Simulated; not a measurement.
**From HSE06 to G0W0: ZnAs2 (P2_1/c)**

Aim: the quasiparticle gap of ZnAs2 (P2_1/c), starting from HSE06.

Method: HSE06, then G0W0 on it, plane waves, PAW, in the unnamed code.

**Experimental background.**

- Gap 1.052 eV: direct gap from exciton series; exciton optical spectroscopy; bulk crystal (pure crystal, value quoted from earlier work) (quoted in “Excitons and Excitonic Molecules in Mixed Zn(P1-xAsx)2 Crystals”, 2001, arxiv:cond-mat/0103388).

- Gap 1.0384 eV: lowest-energy free exciton peak of the direct-gap bulk crystal (optical gap); optical exciton spectroscopy; bulk crystal (quoted in “Optical Properties and Structure of Most Stable Subnanometer (ZnAs2)n Clusters”, 2005, arxiv:cond-mat/0506679).

In doubt: masses and optical values from hybrid runs of this build are listed as unsure (step 3), which bears on the screening that GW takes from such a start.

### 1. Starting point

Symmetry: P2_1/c, No. 14, monoclinic system. The conventional cell has a = 9.287 Å, b = 7.691 Å, c = 8.010 Å, α = 90.00°, β = 102.28°, γ = 90.00°. Zn has 4 As at 2.46 to 2.53 Å nearest. Nearest to Zn lie 4 As at 2.42 to 2.50 Å. As has 2 As at 2.41 to 2.42 Å and 2 Zn at 2.45 to 2.50 Å nearest. Nearest to As lie 2 As at 2.42 to 2.45 Å and 2 Zn at 2.46 to 2.51 Å. As has 2 As at 2.41 Å and 2 Zn at 2.42 to 2.43 Å nearest. As has 2 As at 2.41 to 2.45 Å and 2 Zn at 2.50 to 2.53 Å nearest. Farther neighbours are not listed.

The cell and positions come from the Crystallography Open Database and are kept as given unless a step says otherwise. The default PAW set here is soft_2. Its files were made with PBE.

### 2. The starting point: HSE06

The screened hybrid is the usual rung above semilocal functionals: a quarter of exact exchange, cut off beyond a few ångström.

This step: DFT, HSE06, plane waves, PAW.

input.yaml reads:

```yaml
crystal:
  lattice:
    - [9.287, 0.0, 0.0]
    - [0.0, 7.691, 0.0]
    - [-1.7036414537, 0.0, 7.8267302111]
  atoms:
    - { symbol: Zn, position: [0.3925, 0.0963, 0.2207] }
    - { symbol: Zn, position: [0.6075, 0.5963, 0.2793] }
    - { symbol: Zn, position: [0.6075, 0.9037, 0.7793] }
    - { symbol: Zn, position: [0.3925, 0.4037, 0.7207] }
    - { symbol: Zn, position: [0.0809, 0.7479, 0.3957] }
    - { symbol: Zn, position: [0.9191, 0.2479, 0.1043] }
    - { symbol: Zn, position: [0.9191, 0.2521, 0.6043] }
    - { symbol: Zn, position: [0.0809, 0.7521, 0.8957] }
    - { symbol: As, position: [0.2414, 0.4918, 0.4368] }
    - { symbol: As, position: [0.7586, 0.9918, 0.0632] }
    - { symbol: As, position: [0.7586, 0.5082, 0.5632] }
    - { symbol: As, position: [0.2414, 0.0082, 0.9368] }
    - { symbol: As, position: [0.3803, 0.4224, 0.2226] }
    - { symbol: As, position: [0.6197, 0.9224, 0.2774] }
    - { symbol: As, position: [0.6197, 0.5776, 0.7774] }
    - { symbol: As, position: [0.3803, 0.0776, 0.7226] }
    - { symbol: As, position: [0.0691, 0.2532, 0.3919] }
    - { symbol: As, position: [0.9309, 0.7532, 0.1081] }
    - { symbol: As, position: [0.9309, 0.7468, 0.6081] }
    - { symbol: As, position: [0.0691, 0.2468, 0.8919] }
    - { symbol: As, position: [0.2401, 0.013, 0.4345] }
    - { symbol: As, position: [0.7599, 0.513, 0.0655] }
    - { symbol: As, position: [0.7599, 0.987, 0.5655] }
    - { symbol: As, position: [0.2401, 0.487, 0.9345] }
kpoints:
  mp_grid: { grid: [2, 2, 2] }
  band_path:
    path:
      - [0.0, 0.0, 0.0]
      - [0.0, 0.5, 0.0]
      - [0.0, 0.5, 0.5]
      - [0.0, 0.0, 0.5]
      - [-0.5, 0.0, 0.5]
      - [-0.5, 0.5, 0.5]
      - [-0.5, 0.5, 0.0]
      - [-0.5, 0.0, 0.0]
    npoints: 1
hamiltonian:
  xc: hse06
scf:
  occupations: { method: fixed }
  n_extra_bands: 12
output:
  eigenvalues: true
```

Command:

```
$ dft run input.yaml --threads 32 --pin off --max-ram 129024MiB --backend cuda --events-out ev --progress --plain --runs-dir out --devices 1 --max-vram 157GiB  # rebuilt from the run's record
```

Numbers of over 12 decimals in the logs are rounded to 6 here.

The program printed:

```text
scf.n_extra_bands = 12 over 168 filled bands (N_el = 336.0): the run solves 180 bands
GPUs: using 1 of 1 available (devices: 1).
Engine: dft, aarch64-unknown-linux-gnu
Pseudopotentials: kind: paw
Pseudopotential: Zn, paw, valence charge 12, recommended cutoff 420 eV (normal), Zn.paw
Pseudopotential: As, paw, valence charge 15, recommended cutoff 420 eV (normal), As.paw
Functional definition: HSE06
  parameter a = 0.25
  parameter omega = 0.11/bohr
  exchange = pbe_x - a*pbe_x_sr(omega) + a*exact_x_sr(omega)
  correlation = pbe_c
davidson cushion auto → on  (no smearing: the cushion is to keep the highest requested band from converging to the state above it; pin scf.eigensolver.cushion to override)
[...]
Crystal: 24 atoms, lattice volume = 559.035 Å³
Basis set: ecut = 420 eV, 10935 PW (Γ)
Bands: 180, of which v1, the nominal top of the filled ones, is band 168 counted from 1 (167 counted from 0)
Symmetry: 4 space group operations
Space group: P21/c (ITA 14), of the structure as read, at distance tolerance 8.2e-5 Å
k-points: 8
Non-local potential: Zn, projectors of the file, l = 0: 2, l = 1: 2, l = 2: 3, l = 3: 1
Non-local potential: As, projectors of the file, l = 0: 2, l = 1: 2, l = 2: 3, l = 3: 1
PAW form: soft (Blöchl's): semilocal exchange-correlation on the pseudo side does not see the compensation charge
PAW frozen core: Zn, regenerated for the run's functional, and the local potential with it (the file was generated under x = pbe(κ = 0.804, μ = 0.219515), c = pbe(β = 0.066725))
PAW frozen core: As, regenerated for the run's functional, and the local potential with it (the file was generated under x = pbe(κ = 0.804, μ = 0.219515), c = pbe(β = 0.066725))
PAW one-centre angular grid: Zn, 590 points (default); XC on 64 Gauss nodes
PAW one-centre angular grid: As, 590 points (default); XC on 64 Gauss nodes
Initial density: superposition of atomic densities (neutral atoms: chi_scale 0, normalization atom), corrected by the library's trained network
Initial wavefunctions: pseudopotential atomic-orbital guess
[...]
Functional: x = pbe(κ = 0.804, μ = 0.219515), c = pbe(β = 0.066725), warm-up for x = pbe(κ = 0.804, μ = 0.219515) + 0.25 (exact − pbe) at short range (hse, ω = 0.207870 Å⁻¹), c = pbe(β = 0.066725); HSE06 as pw.x's `hse` composes it (authors' and Libxc's form: `xc: wpbeh`)
SCF iter   1: F=—  HF=-104253.410764 eV  |F-HF|=—  |Δ(HF+E_count)|=         —  Δρ=2.23e-3  dr2=4.02e-2  ethr=1.77e-3  ⟨swp⟩=8.2  Hψ=5965  notcnv=0
preconditioner: auto → none  [insulator: Δε(μ)=0.287 eV  Ē_g=8.327 eV  n_scr=150 (ndim 8)  ℏωp=20.8 eV  f_vac=0.120]
SCF iter   2: F=—  HF=-104253.413813 eV  |F-HF|=—  |Δ(HF+E_count)|=   3.05e-3  Δρ=1.63e-3  dr2=4.26e-2  ethr=1.20e-5  ⟨swp⟩=5.2  Hψ=4670  notcnv=0  defer=1
[...]
SCF iter   7: F=-104253.407604 eV  HF=-104253.407603 eV  |F-HF|=1.17e-6  |Δ(HF+E_count)|=   2.07e-5  Δρ=1.73e-5  dr2=1.46e-6  ethr=4.01e-9  ⟨swp⟩=4.2  Hψ=4068  notcnv=0
SCF 1 stopped early in 7 iterations: F = -104253.407604 eV  dr2 = 1.46e-6
  greatest PAW one-centre occupation: 0.999 electrons in one spin orbital (limit 2), on the As atom at site 13 (counted from 0), in its partial waves of l = 2
[...]
Exchange kernel: α = 0.2500, screened, ω = 0.2079 Å⁻¹, Wigner–Seitz truncation, v(0) = 1036.3254 eV·Å³, q-mesh 2×2×2, nearest image of the exchange supercell L = 15.38 Å, pair-density grid 40×36×36, without the augmentation charges, whose exchange is taken in its separable form by FFT convolution over the k-point mesh (sized by the pseudopotential files, 64×54×54 at the most), smooth part of the exact exchange by density-matrix convolution in up to 10.03 GiB of GPU memory as planned if the GPU has room (build and FFT work areas not counted)
Frozen-core exchange: fock
SCF iter   1: F=—  HF=-104272.732337 eV  |F-HF|=—  |Δ(HF+E_count)|=         —  Δρ=1.76e-2  dr2=9.23e-1  ethr=4.34e-9  ⟨swp⟩=10.0  Hψ=11613  notcnv=0
preconditioner: auto → none  [insulator: Δε(μ)=0.903 eV  Ē_g=10.410 eV  n_scr=150 (ndim 8)  ℏωp=20.8 eV  f_vac=0.123]
[...]
hybrid outer 1: dexx = +1.749e-1 eV, tail = 1.36e-3 eV
[...]
SCF 3 converged in 5 iterations: F = -104272.487299 eV  dr2 = 1.05e-8
[...]
hybrid outer 2: dexx = +3.609e-5 eV, tail = 6.71e-7 eV, Δε = 5.15e-3 eV (about 1.70e-4 eV left of the loop's levels)
[...]
k-point 2: bands = ["-31.7873", "-31.7873", "-31.7854", "-31.7854", "-31.7596", "-31.7596", "-31.7583", "-31.7583", "-31.7000", "-31.7000", "-31.6916", "-31.6916", "-31.6858", "-31.6858", "-31.6815", "-31.6815", "-31.6675", "-31.6675", "-31.6639", "-31.6639", "-31.6603", "-31.6603", "-31.6424", "-31.6424", "-31.6325", "-31.6325", "-31.6314", "-31.6314", "-31.6162", "-31.6162", "-31.6157", "-31.6157", "-31.6006", "- [...]
  k-point 7: bands = ["-31.7865", "-31.7865", "-31.7865", "-31.7865", "-31.7589", "-31.7589", "-31.7589", "-31.7589", "-31.6960", "-31.6960", "-31.6960", "-31.6960", "-31.6845", "-31.6845", "-31.6845", "-31.6845", "-31.6650", "-31.6650", "-31.6650", "-31.6650", "-31.6514", "-31.6514", "-31.6513", "-31.6513", "-31.6322", "-31.6322", "-31.6321", "-31.6321", "-31.6156", "-31.6156", "-31.6156", "-31.6156", "-31.5964", "- [...]
```

It took 20 s on 1 × NVIDIA GB200 with 32 threads of Arm Neoverse V2, shared host; peak memory 3.2 GiB.

Numbers from this step:

- gap: 0.9297 eV
- valence top at: Γ
- conduction bottom at: Γ
- least direct gap: 0.9297 eV
- exact-exchange fraction: 0.25

The gap is direct, at Γ.

### 3. The quasiparticle correction

Now the one-shot GW correction: screening in the RPA, then the self-energy of the levels asked for. This step takes hard PAW files.

This step: G0W0 on HSE06, plane waves, PAW.

input.yaml, as its differences from that of step 2:

```diff
@@ -32,19 +32,12 @@
   mp_grid: { grid: [2, 2, 2] }
-  band_path:
-    path:
-      - [0.0, 0.0, 0.0]
-      - [0.0, 0.5, 0.0]
-      - [0.0, 0.5, 0.5]
-      - [0.0, 0.0, 0.5]
-      - [-0.5, 0.0, 0.5]
-      - [-0.5, 0.5, 0.5]
-      - [-0.5, 0.5, 0.0]
-      - [-0.5, 0.0, 0.0]
-    npoints: 1
 hamiltonian:
   xc: hse06
+  pseudopotentials: { kind: paw, source: dft }
 scf:
   occupations: { method: fixed }
-  n_extra_bands: 12
-output:
-  eigenvalues: true
+gw:
+  n_empty_bands: 1464
+  ecut_chi: 110.0
+  qp_bands: [v4, c4]
+  qp_kpoints: band_edges
+  screening: { model: contour_deformation }
```

The program printed:

```text
GPUs: using 1 of 1 available (devices: 1).
[...]
Crystal: 24 atoms, lattice volume = 559.035 Å³
Basis set: ecut = 660 eV, 21525 PW (Γ)
Bands: 240, of which v1, the nominal top of the filled ones, is band 200 counted from 1 (199 counted from 0)
[... 1 set-up line as in the run before ...]
[...]
k-points: 8
[...]
SCF iter   1: F=—  HF=-137571.468506 eV  |F-HF|=—  |Δ(HF+E_count)|=         —  Δρ=6.12e-2  dr2=1.76e1  ethr=1.00e-1  ⟨swp⟩=7.5  Hψ=5718  notcnv=0
[...]
SCF iter   2: F=—  HF=-137570.200348 eV  |F-HF|=—  |Δ(HF+E_count)|=    1.27e0  Δρ=5.14e-2  dr2=9.53e0  ethr=4.40e-3  ⟨swp⟩=5.0  Hψ=5834  notcnv=0
[...]
SCF iter   9: F=-137567.144559 eV  HF=-137567.144556 eV  |F-HF|=3.23e-6  |Δ(HF+E_count)|=   9.05e-6  Δρ=4.39e-5  dr2=4.31e-6  ethr=1.57e-8  ⟨swp⟩=3.2  Hψ=5162  notcnv=0
SCF 1 stopped early in 9 iterations: F = -137567.144559 eV  dr2 = 4.31e-6
[...]
Frozen-core exchange: fock
SCF iter   1: F=—  HF=-137586.609603 eV  |F-HF|=—  |Δ(HF+E_count)|=         —  Δρ=1.95e-2  dr2=1.14e0  ethr=1.08e-8  ⟨swp⟩=10.1  Hψ=13162  notcnv=0
[...]
SCF iter   2: F=—  HF=-137586.226581 eV  |F-HF|=—  |Δ(HF+E_count)|=   3.83e-1  Δρ=3.36e-3  dr2=7.71e-2  ethr=1.08e-8  ⟨swp⟩=6.0  Hψ=10385  notcnv=0
[...]
hybrid outer 1: dexx = +1.600e-1 eV, tail = 6.85e-4 eV
[...]
SCF 3 converged in 5 iterations: F = -137586.356328 eV  dr2 = 4.73e-8
[...]
0   204     10.2412    -9.9409    -3.7730   -13.7461  0.7777    10.2735    10.2734  root
     1   197      6.8314   -16.2640     1.5367   -14.5459  0.7695     6.6492     6.6500  root
     1   198      6.8314   -16.2640     1.5367   -14.5459  0.7695     6.6492     6.6500  root
     1   199      7.0857   -16.6184     1.4158   -15.0244  0.7724     6.9068     6.9075  root
     1   200      7.0857   -16.6184     1.4158   -15.0244  0.7724     6.9068     6.9075  root
     1   201     10.1515    -9.1755    -3.6701   -12.8287  0.7853    10.1346    10.1346  root
     1   202     10.1515    -9.1755    -3.6701   -12.8287  0.7853    10.1346    10.1346  root
     1   203     10.5342    -8.6017    -3.6887   -12.2310  0.7826    10.4748    10.4747  root
     1   204     10.5342    -8.6017    -3.6887   -12.2310  0.7826    10.4748    10.4747  root
     2   197      7.2962   -17.2403     1.3627   -15.7108  0.7756     7.1288     7.1294  root
     2   198      7.2962   -17.2403     1.3627   -15.7108  0.7756     7.1288     7.1294  root
     2   199      8.0027   -17.2486     1.3438   -15.7238  0.7774     7.8209     7.8216  root
     2   200      8.0027   -17.2486     1.3438   -15.7238  0.7774     7.8209     7.8216  root
     2   201      9.4916    -8.6935    -3.4960   -12.1378  0.7859     9.4399     9.4398  root
     2   202      9.4916    -8.6935    -3.4960   -12.1378  0.7859     9.4399     9.4398  root
     2   203      9.8471    -9.9545    -3.7028   -13.7017  0.7835     9.8915     9.8914  root
     2   204      9.8471    -9.9545    -3.7028   -13.7017  0.7835     9.8915     9.8914  root
     3   197      6.7105   -16.1468     1.4959   -14.4663  0.7688     6.5250     6.5259  root
     3   198      6.7105   -16.1468     1.4959   -14.4663  0.7688     6.5250     6.5259  root
     3   199      6.9628   -16.4221     1.4839   -14.7554  0.7709     6.7791     6.7799  root
     3   200      6.9628   -16.4221     1.4839   -14.7554  0.7709     6.7791     6.7799  root
     3   201     10.2183    -8.5819    -3.5241   -12.0411  0.7855    10.1534    10.1533  root
     3   202     10.2183    -8.5819    -3.5241   -12.0411  0.7855    10.1534    10.1533  root
     3   203     10.2206    -8.1335    -3.5565   -11.6052  0.7879    10.1359    10.1357  root
     3   204     10.2206    -8.1335    -3.5565   -11.6052  0.7879    10.1359    10.1357  root
     4   197      7.1032   -17.2976     1.4805   -15.6559  0.7725     6.9414     6.9420  root
     4   198      7.2331   -16.8396     1.3366   -15.3283  0.7754     7.0577     7.0584  root
     4   199      7.6976   -16.7798     1.4689   -15.1240  0.7747     7.5099     7.5107  root
     4   200      7.7367   -16.4523     1.3282   -14.9343  0.7758     7.5462     7.5470  root
     4   201      9.2317    -9.8692    -3.5435   -13.4517  0.7881     9.2707     9.2707  root
     4   202      9.5124    -8.5784    -3.4461   -11.9507  0.7866     9.4386     9.4385  root
     4   203      9.6629    -8.9528    -3.5454   -12.4699  0.7831     9.6345     9.6345  root
     4   204      9.9214    -8.9864    -3.6321   -12.5979  0.7865     9.9008     9.9008  root
     5   197      7.0446   -16.4738     1.4201   -14.8747  0.7723     6.8649     6.8656  root
     5   198      7.0446   -16.4738     1.4201   -14.8747  0.7723     6.8649     6.8656  root
     5   199      7.3253   -16.7127     1.3267   -15.1983  0.7749     7.1369     7.1377  root
     5   200      7.3253   -16.7127     1.3267   -15.1983  0.7749     7.1369     7.1377  root
     5   201      9.8374    -9.3927    -3.5879   -12.9711  0.7879     9.8279     9.8279  root
     5   202      9.8374    -9.3927    -3.5879   -12.9711  0.7879     9.8279     9.8279  root
     5   203     10.2058    -8.3754    -3.5652   -11.8608  0.7867    10.1262    10.1260  root
[...]
6   201      9.3321    -8.6024    -3.4444   -11.9903  0.7871     9.2758     9.2757  root
     6   202      9.3321    -8.6024    -3.4444   -11.9903  0.7871     9.2758     9.2757  root
     6   203     10.2681    -9.2417    -3.6441   -12.8622  0.7813    10.2444    10.2444  root
     6   204     10.2681    -9.2417    -3.6441   -12.8622  0.7813    10.2444    10.2444  root
     7   197      6.8958   -16.5487     1.4600   -14.9074  0.7716     6.7138     6.7145  root
     7   198      6.8958   -16.5487     1.4600   -14.9074  0.7716     6.7138     6.7145  root
     7   199      7.1154   -16.6652     1.4495   -15.0347  0.7725     6.9337     6.9344  root
     7   200      7.1154   -16.6652     1.4495   -15.0347  0.7725     6.9337     6.9344  root
     7   201     10.4953    -8.8925    -3.6687   -12.5247  0.7814    10.4589    10.4588  root
     7   202     10.4953    -8.8925    -3.6687   -12.5247  0.7814    10.4589    10.4588  root
     7   203     10.5840    -8.4836    -3.6749   -12.0914  0.7841    10.5170    10.5169  root
     7   204     10.5840    -8.4836    -3.6749   -12.0914  0.7841    10.5170    10.5169  root
```

Run time: 6.4 min. Hardware: 1 × NVIDIA GB200 with 32 threads; peak memory 13 GiB.

Numbers from this step:

```
bands summed                                 : 1664
RPA ε∞ on this mesh (eigenvalues)            : 9.990, 10.06, 15.29
plane waves in the screening matrix          : 1481
q-points in the mesh                         : 8
G0W0 gap on the mesh                         : 1.095 eV
k of the valence top                         : 0, 0, 0
k of the conduction bottom                   : 0, 0, 0
starting gap on the mesh                     : 0.9319 eV
Z at the valence top                         : 0.7789
Z at the conduction bottom                   : 0.7891
least direct G0W0 gap on the computed points : 1.095 eV
```

The gap on the mesh goes from 0.93 eV to 1.10 eV, a correction of +0.16 eV. Between the two edge states, bare exchange in place of the xc potential would open the gap by 4.86 eV, and correlation takes back 4.70 eV.

Limits: finite bands, cutoff and mesh; no spin-orbit coupling; coarse k mesh. v1 is the top filled band, c1 the lowest empty one. Levels before and after the correction, in eV, zero at the valence-band top of each column:

```
       conduction bottom  valence top
HSE06               0.93         0.00
 G0W0               1.10         0.00
```

```csv
,level,occupation,energy (eV)
HSE06,Γ v4,2,-1.236
HSE06,Γ v3,2,-0.540
HSE06,Γ v2,2,-0.472
HSE06,Γ v1,2,0.000
HSE06,Γ c1,0,0.932
HSE06,Γ c2,0,1.466
HSE06,Γ c3,0,1.724
HSE06,Γ c4,0,2.124
G0W0,Γ v4,2,-1.233
G0W0,Γ v3,2,-0.537
G0W0,Γ v2,2,-0.446
G0W0,Γ v1,2,0.000
G0W0,Γ c1,0,1.095
G0W0,Γ c2,0,1.573
G0W0,Γ c3,0,1.893
G0W0,Γ c4,0,2.343
```

The parts of the quasiparticle energy at the two band edges (eV; QP = start + Σx + Σc − Vxc):

| run | edge | start | Σx | Σc | Vxc | Z | QP |
| --- | --- | --- | --- | --- | --- | --- | --- |
| G0W0 | valence top | 8.12 | -17.01 | 1.26 | -15.56 | 0.78 | 7.93 |
| G0W0 | conduction bottom | 9.05 | -9.18 | -3.44 | -12.59 | 0.79 | 9.03 |

For a hybrid start, Vxc holds its share of exact exchange.

### 4. Outcome

```json
{
 "HSE06 gap": "0.93 eV, direct",
 "G0W0 gap on the mesh": "1.10 eV, from k = Γ to k = Γ",
 "GW settings": "2×2×2 mesh, 1464 empty bands, screening to 110 eV, hard PAW files",
 "known limits": "not at the basis limit; no spin-orbit coupling; coarse k mesh"
}
```

What this shows: The correction moves the gap on the mesh from 0.93 eV to 1.10 eV (+0.16 eV): the valence edge shifts by −0.19 eV and the conduction edge by −0.02 eV on the run's own scale. Z is 0.78 and 0.79 at the edges, as usual for well-defined quasiparticles. The GW step took 6.4 min, about 20 times the 20 s of the HSE06 step. Bands and cutoff are finite, so the gap is not at the basis limit. The miss can reach some tenths of an eV and take either sign; the mesh is an error of its own. Against experiment, by G0W0@HSE06: the direct gap of 1.10 eV lies +0.04 eV from the measured 1.052 eV (electronic, quoted 2001); the direct gap of 1.10 eV lies +0.06 eV from the measured 1.0384 eV (exciton, quoted 2005). An exciton line or allowed optical edge lies below the quasiparticle gap by the binding energy; a forbidden edge can push the onset above it. The calculation has static nuclei and no excitons; a measured gap holds zero-point and thermal motion, which mostly lowers it. The 2×2×2 mesh is coarse for this cell (its supercell is 15 Å along the shortest edge). The RPA ε∞ on it, from the HSE06 start, is 9.99, 10.06 and 15.29; such meshes misread the long-range screening, most where the gap is narrow. The many-body steps are scalar-relativistic: spin-orbit coupling is not in them.

[Paths, hosts, dates, memory and timing lines, banners, echoed tables and standing remarks are left out of the program output.]

[Logs are printed without paths, hosts, clocks, repeated set-up lines and the standing remarks that a program may print on its own settings, such as how far it seeks lower states.]

[Runs of the session that timed out or met a known fault of the program may be left out.]

[Cells called generated may have been cut or substituted from an entry of the Crystallography Open Database or the Materials Project.]

[Hosts, paths, dates, database ids (printed as entryN), source tags and the programs' standing remarks are cut or masked in the printed files.]
